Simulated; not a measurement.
# The substitutional impurity Sb_O in SrO (Fm-3m) at charge +1, part 2 of 2

Aim: the structure, spin and electronic states of Sb_O in SrO (Fm-3m) with charge +1. The model is a cell of 54 host atoms with 1 O taken out and 1 Sb put in.

Plane-wave PAW DFT, r2SCAN; relaxation and single points of a defect supercell at fixed charge in a uniform background.

So far: Starting point; Relaxation, r2SCAN.

## 3. Single point

Level of this step: plane-wave PAW DFT, r2SCAN; single point of a charged defect supercell on the structure relaxed with r2SCAN; PAW set soft_1.

The relaxed structure is kept and the sampling changed to a 2×2×2 shifted mesh. This run also reports how far each state near the gap is spread, and the spin density at the nuclei.

The sampling is now a 2×2×2 shifted mesh.

qp1_M2.point/input.yaml reads:

```yaml
crystal:
  checkpoint: "../qp1_M2.relax.run"
  host: checkpoint
total_charge: 1
basis:
  ecutwfc: 500
  xc_grid: 2
hamiltonian:
  xc: r2scan
  pseudopotentials: { kind: paw, paw: { folder: soft_1 } }
kpoints:
  mp_grid: { grid: [2, 2, 2], shift: [0.5, 0.5, 0.5] }
magnetization:
  spin_polarized: true
  initial_magnetization: 2
  spin_locking: { lock_magnetization: hard }
scf:
  occupations: { method: fermi_dirac, width: 0.01 }
  max_iter: 60
output:
  forces: true
  eigenvalues: true
  charged_corrections:
    epsilon: 3.86
    static_epsilon: 21.43
    defect_position: [0.666667, 0.666667, 0.333333]
  eigenstates: { localisation: true }
  populations: true
  efg: {}
checkpoint:
  read: "../qp1_M2.relax.run"
  write: "../qp1_M2.point.run"
  compress: false
  write_wavefunctions: false
  write_every: 100000
```

Command:

```console
$ dft run input.yaml --threads 4 --pin off --max-ram 15073MiB --backend cpu --events-out ev --progress --plain --runs-dir out
```

Numbers of over 12 decimals in the logs are rounded to 6 here.

The log of the run:

```text
[...]
crystal.checkpoint: the structure is that of <dir>, a `relax` run, at its step 6: its result, under r2scan at a charge of 1 e; 54 atoms read, 0 with a starting moment; crystal.structure_sha256 for this input is
Sr, Sb: output.efg is read without spin–orbit coupling, which moves field gradients at and beside such atoms by some per cent and up to a factor of two; PAW files take it under magnetization.noncollinear and magnetization.spin_orbit
[...]
Crystal: 54 atoms, lattice volume = 927.516 Å³
Basis set: ecut = 500 eV, 23505 PW (Γ), exchange–correlation on 160×160×160 points (8 copies of the dense FFT grid, shifted against one another)
Bands: 275, of which v1, the nominal top of the filled ones, is band 220 counted from 1 (219 counted from 0)
Symmetry: 1 space group operations
[...]
k-points: 4 of 8 (time reversal used)
[...]
Stability of the state it starts from, as read at its close in the collinear treatment: not read, because the mixer in use, unlike msr1, does not test its closes by its own steps (another_mixer); its run was given moments
Starting moments: Σ|m| = 2 μB on 54 of 54 sites; this step starts from the density that it was given
[...]
SCF iter   1: F=—  HF=-117363.915268 eV  |F-HF|=—  |Δ(HF+E_count)|=         —  Δρ=3.51e-4 (↑3.25e-4 ↓3.51e-4)  dr2=3.19e-3  dr2_τ=4.48e-5  dr2_m=4.47e-4  M=2.000 μB ∫|m|=2.199 μB  β_m=1.20  ethr=3.82e-7  ⟨swp⟩=13.2  Hψ=22591  notcnv=0  defer=3
eigensolver tolerance schedule calibrated: the retry pair's looser diagonalisation under-reported the residual by θ = 0.47 (0.12/decade); [...]
[...]
SCF iter   2: F=—  HF=-117363.915249 eV  |F-HF|=—  |Δ(HF+E_count)|=   1.83e-5  Δρ=1.37e-4 (↑1.31e-4 ↓1.37e-4)  dr2=1.19e-3  dr2_τ=9.24e-6  dr2_m=1.01e-5  M=2.000 μB ∫|m|=2.194 μB  β_m=1.20  ethr=3.82e-7  ⟨swp⟩=2.0  Hψ=4029  notcnv=0  defer=9  κ⁻¹=1.0e0(r=1)
[...]
SCF iter  13: F=-117363.916920 eV  HF=-117363.916920 eV  |F-HF|=5.68e-10  |Δ(HF+E_count)|=   2.23e-8  Δρ=3.16e-7 (↑2.65e-7 ↓3.16e-7)  dr2=2.79e-9  dr2_τ=2.88e-11  dr2_m=1.03e-10  M=2.000 μB ∫|m|=2.187 μB  ethr=4.53e-12  ⟨swp⟩=7.2  Hψ=9733  notcnv=0
SCF 1 converged in 13 iterations: F = -117363.916920 eV  dr2 = 2.79e-9
[...]
this state was not tested for a lower state beside it, because the mixer in use, unlike msr1, does not test its closes by its own steps (another_mixer; see scf.mixing.algorithm and scf.lower_state_search)
SCF converged after 13 iterations
Magnetization: 2.0000 μB (221.0000 up, 219.0000 down)
Absolute magnetization: 2.1887 μB (∫|ρ↑−ρ↓|, with the PAW one-centre terms)
[...]
Per-site moments (μB) at R_I (Å): [(0.000652809, 1.058231), (0.022636, 0.961518), (0.00065225, 1.058096), [... 51 left out ...]
Free energy (F): -117363.916920 eV
[...]
Internal energy: -117363.916920 eV  (E = F + TS)
E sigma→0 (E₀):  -117363.916920 eV
Fermi energy:    9.147163 (↑ 10.228328, ↓ 9.147163) eV
[...]
--- Forces (eV/Å), atoms counted from 1 ---
  atom   1  Sr    -0.00657006    -0.00578989    -0.01342814
  atom   2  O      0.00851502     0.00938404     0.01062522
  [... 24 atoms left out ...]
  atom  27  Sr     0.02542527     0.02231403    -0.00873322
  [... 3 atoms left out ...]
  atom  31  Sr     0.01723649    -0.00765316     0.01312725
  [... 1 atom left out ...]
  atom  33  Sr     0.01082189    -0.00922600    -0.00916884
  [... 2 atoms left out ...]
  atom  36  O     -0.01539137     0.00231522     0.01238046
  [... 1 atom left out ...]
  atom  38  O      0.00020108     0.01205638    -0.01519573
  [... 4 atoms left out ...]
  atom  43  Sr    -0.01575848     0.00878276     0.01590029
  [... 1 atom left out ...]
  atom  45  Sr    -0.02061353     0.01231377    -0.01191464
  [... 2 atoms left out ...]
  atom  48  O     -0.00044180    -0.01309440     0.00979359
  atom  49  Sr    -0.01613598    -0.01298257     0.00359920
  [... 2 atoms left out ...]
  atom  52  Sb     0.00086402    -0.00178341    -0.00095623
  [... 2 atoms left out ...]
  max |Σ_I F_I| component: 2.38e-3 eV/Å
--- PAW observables at the nuclei: V_zz in 10²¹ V/m², potentials from the cell's mean, atoms counted from 1 ---
  [... 52 lines on atoms farther from the defect left out ...]
  atom  27  Sr V_zz =    -3.912108   η = 0.0199   by run symmetry: allowed
            electrostatic potential = -5511.658631 V   contact ρ = 414138.260211 e/Å³   contact ρ_s (e/Å³): all electrons +0.487051, valence +0.433926
  [... 6 lines on atoms farther from the defect left out ...]
  atom  31  Sr V_zz =    -4.079177   η = 0.0109   by run symmetry: allowed
[...]
atom  33  Sr V_zz =    -3.942570   η = 0.0169   by run symmetry: allowed
[...]
atom  36  O  V_zz =    +0.771695   η = 0.9644   by run symmetry: allowed
[...]
atom  38  O  V_zz =    +0.776221   η = 0.9652   by run symmetry: allowed
[...]
atom  43  Sr V_zz =    -3.957375   η = 0.0141   by run symmetry: allowed
[...]
atom  45  Sr V_zz =    -4.030572   η = 0.0113   by run symmetry: allowed
[...]
atom  48  O  V_zz =    +0.776384   η = 0.9628   by run symmetry: allowed
[...]
atom  49  Sr V_zz =    -3.899521   η = 0.0086   by run symmetry: allowed
[...]
atom  52  Sb V_zz =   -76.347869   η = 0.0008   by run symmetry: allowed
[...]
--- Charged-cell corrections in eV (Makov–Payne, q = +1.000 e, ε = 3.860 of the electrons, 21.430 with the ions) ---
[...]
E_corr1          = +0.552417  (monopole, q²α_M/2εL)
  F Makov-Payne    = n/a  (the rows are of the electrons' constant alone; dft place-levels tells what screens the charge)
[...]
--- Band table (eV; the first three rows and the last of 8) ---
[...]
[... further k-points left out ...]
--- Löwdin populations: 54 sites ---
  site symbol       q [e]    m [muB]
     0     Sr      8.3268     0.0002
     1      O      7.3743     0.0235
  [... 24 atoms left out ...]
    26     Sr      8.3178     0.0107
  [... 3 atoms left out ...]
    30     Sr      8.3182     0.0102
  [... 1 atom left out ...]
    32     Sr      8.3179     0.0106
  [... 2 atoms left out ...]
    35      O      7.3532     0.0377
  [... 1 atom left out ...]
    37      O      7.3531     0.0380
  [... 4 atoms left out ...]
    42     Sr      8.3179     0.0105
  [... 1 atom left out ...]
    44     Sr      8.3182     0.0102
  [... 2 atoms left out ...]
    47      O      7.3531     0.0379
    48     Sr      8.3176     0.0107
  [... 2 atoms left out ...]
    51     Sb     15.8822     1.5008
  [... 2 atoms left out ...]
  spilling = 0.017731 (of n_electrons = 440.000000)
```

Run time: 6.7 min. Hardware: 4 threads of Arm Neoverse V2, shared host; peak memory 6.6 GiB; 24 min of CPU time.

Reading the cycles: dr2 is the Hartree energy of the density residual (eV), the measure of convergence; HF is the Harris–Foulkes estimate of the energy, which meets the free energy F at convergence.

Under r2SCAN at a 2×2×2 shifted mesh the largest force component on this structure is 0.03 eV/Å.

States next to the filling edge at the first k-point, on the run's own zero (eigenstates.tsv). The participation number counts the atoms that a state is spread over, of 54; bands count from 0.

| spin | band | energy (eV) | occupation | participation | largest share on | share |
| --- | --- | --- | --- | --- | --- | --- |
| down | 213 | 7.720 | 1.00 | 18.1 | O28 | 0.09 |
| down | 214 | 7.725 | 1.00 | 19.7 | O32 | 0.10 |
| down | 215 | 7.725 | 1.00 | 19.8 | O28 | 0.09 |
| down | 216 | 7.797 | 1.00 | 17.9 | O28 | 0.08 |
| down | 217 | 7.797 | 1.00 | 17.9 | O32 | 0.08 |
| down | 218 | 8.913 | 1.00 | 3.7 | Sb52 | 0.51 |
| down | 219 | 9.486 | 0.00 | 3.3 | Sb52 | 0.54 |
| down | 220 | 9.486 | 0.00 | 3.3 | Sb52 | 0.54 |
| down | 221 | 12.029 | 0.00 | 47.7 | Sr49 | 0.03 |
| down | 222 | 12.029 | 0.00 | 47.7 | Sr33 | 0.03 |
| down | 223 | 12.178 | 0.00 | 47.8 | Sb52 | 0.03 |
| up | 215 | 7.711 | 1.00 | 18.3 | O28 | 0.09 |
| up | 216 | 7.785 | 1.00 | 17.2 | O28 | 0.08 |
| up | 217 | 7.786 | 1.00 | 17.2 | O32 | 0.08 |
| up | 218 | 8.204 | 1.00 | 6.5 | Sb52 | 0.36 |
| up | 219 | 8.205 | 1.00 | 6.4 | Sb52 | 0.36 |
| up | 220 | 8.637 | 1.00 | 4.0 | Sb52 | 0.49 |
| up | 221 | 11.994 | 0.00 | 48.5 | Sr45 | 0.03 |
| up | 222 | 11.995 | 0.00 | 48.4 | Sr33 | 0.03 |
| up | 223 | 12.156 | 0.00 | 46.9 | Sb52 | 0.04 |
| up | 224 | 12.444 | 0.00 | 46.4 | Sb52 | 0.04 |
| up | 225 | 12.444 | 0.00 | 46.3 | Sb52 | 0.04 |

Under r2SCAN at the first k-point of a 2×2×2 shifted mesh, the highest filled state is spin down, spread over 4 of 54 atoms, and the lowest empty one, 0.57 eV above it, is spin down, spread over 3 of 54 atoms.

Löwdin populations of the atoms near the centre, and their excess over far atoms of the same element, which can also hold differences between inequivalent host sites (the log counts sites from 0):

| atom | distance from the centre (Å) | electrons | excess |
| --- | --- | --- | --- |
| Sb52 | 0.00 | 15.882 | - |
| Sr27 | 2.90 | 8.318 | -0.008 |
| Sr33 | 2.91 | 8.318 | -0.008 |
| Sr31 | 2.91 | 8.318 | -0.008 |
| Sr43 | 2.91 | 8.318 | -0.008 |
| Sr49 | 2.91 | 8.318 | -0.008 |
| Sr45 | 2.91 | 8.318 | -0.008 |
| O38 | 3.65 | 7.353 | -0.019 |

The largest moments in the atoms' spheres: Sb52 0.73, O38 0.04, O14 0.04, O10 0.04, O48 0.04, O22 0.04 μB.

Contact couplings A = (2/3) μ0 ge μB gN μN ρs / (2S h), for each element's most abundant magnetic isotope:

| atom | isotope | distance from the centre (Å) | contact spin density (e/Å³) | A (MHz) |
| --- | --- | --- | --- | --- |
| Sb52 | 121Sb | 0.00 | -3.32 | -264.5 |
| Sr49 | 87Sr | 2.91 | 0.488 | -7.0 |
| Sr27 | 87Sr | 2.90 | 0.487 | -7.0 |
| Sr33 | 87Sr | 2.91 | 0.477 | -6.9 |
| Sr43 | 87Sr | 2.91 | 0.474 | -6.8 |
| Sr45 | 87Sr | 2.91 | 0.458 | -6.6 |
| Sr31 | 87Sr | 2.91 | 0.456 | -6.6 |
| O48 | 17O | 3.65 | 0.0998 | -4.5 |
| O10 | 17O | 3.65 | 0.0997 | -4.5 |
| O38 | 17O | 3.65 | 0.0997 | -4.5 |

From the caveats of place-levels on the r2SCAN run of this state at a 2×2×2 shifted mesh, each cut to its opening words:

- charge +1 (2 μB): it parts from the run at its places by a charge that spreads by about 1.7 Å along one vector (1.5 Å or more is wide), by its potential at epsilon 3.86, taken [...]
- charge +1 (2 μB): its alignment with the host at atomic sites is doubtful: the cell is too small to show whether the defect's potential has decayed: take a larger one
- charge +1 (2 μB): flagged: stability check not made

## 4. What came out

- charge: +1
- total moment: 2.00 μB, locked in the input
- energy gained in the first finished relaxation of this state as set up: 5.72 eV, from the randomly displaced start
- largest displacement from the ideal sites: 0.33 Å
- neighbours of Sb52: Sr 2.90, Sr 2.91, Sr 2.91, Sr 2.91, Sr 2.91, Sr 2.91 Å
- correction by place-levels, image charge and alignment (r2SCAN): 0.48 eV
- move of Sb52 off its site: 0.00 Å
- highest filled state at the first k-point: spin down, spread over 4 of 54 atoms
- lowest empty state at the first k-point: 0.57 eV above it, spin down, spread over 3 of 54 atoms
- largest moment in an atom's sphere: 0.73 μB on Sb52
- largest contact hyperfine coupling: -264 MHz (121Sb, Sb52)

In words: At charge +1 the cell relaxes by 5.72 eV from its start (a figure that depends in part on that start) in its first finished relaxation; after the last one (r2SCAN) atoms stand up to 0.33 Å from the ideal sites; at the first k-point the highest filled state is spread over 4 of 54 atoms and the lowest empty one lies 0.57 eV above it. place-levels (r2SCAN) holds charge +1 at 2 μB (lowest) and 0 μB (0.54 eV over the lowest), and puts (+1/0) at 1.34 eV above the valence top, with a gap of 3.80 eV. The energy fell by 5.721 eV from the randomly displaced start; against the sites as typed, Sr45 ends farthest off, by 0.33 Å. Against a neutral run at the same places, place-levels reads the difference in charge as wide (1.65 Å where it is widest against the cell, wide from 1.55 Å); the carrier so read can be that of either run. What this leaves open: r2SCAN makes the gap too small and tends to spread out bound carriers; spin–orbit coupling, which can matter with heavy atoms, is left out.

[Logs are printed without paths, hosts, clocks, repeated set-up lines and the standing remarks that a program may print on its own settings, such as how far it seeks lower states.]

[Hosts, paths, dates, database ids (printed as entryN), source tags and the programs' standing remarks are cut or masked in the printed files.]

[A defect's name tells the site on which it was built; relaxed atoms can leave that site.]

[For some hosts the program warned that the k-mesh of the response run may be too coarse for force constants and the static dielectric constant; such warnings are not shown here.]
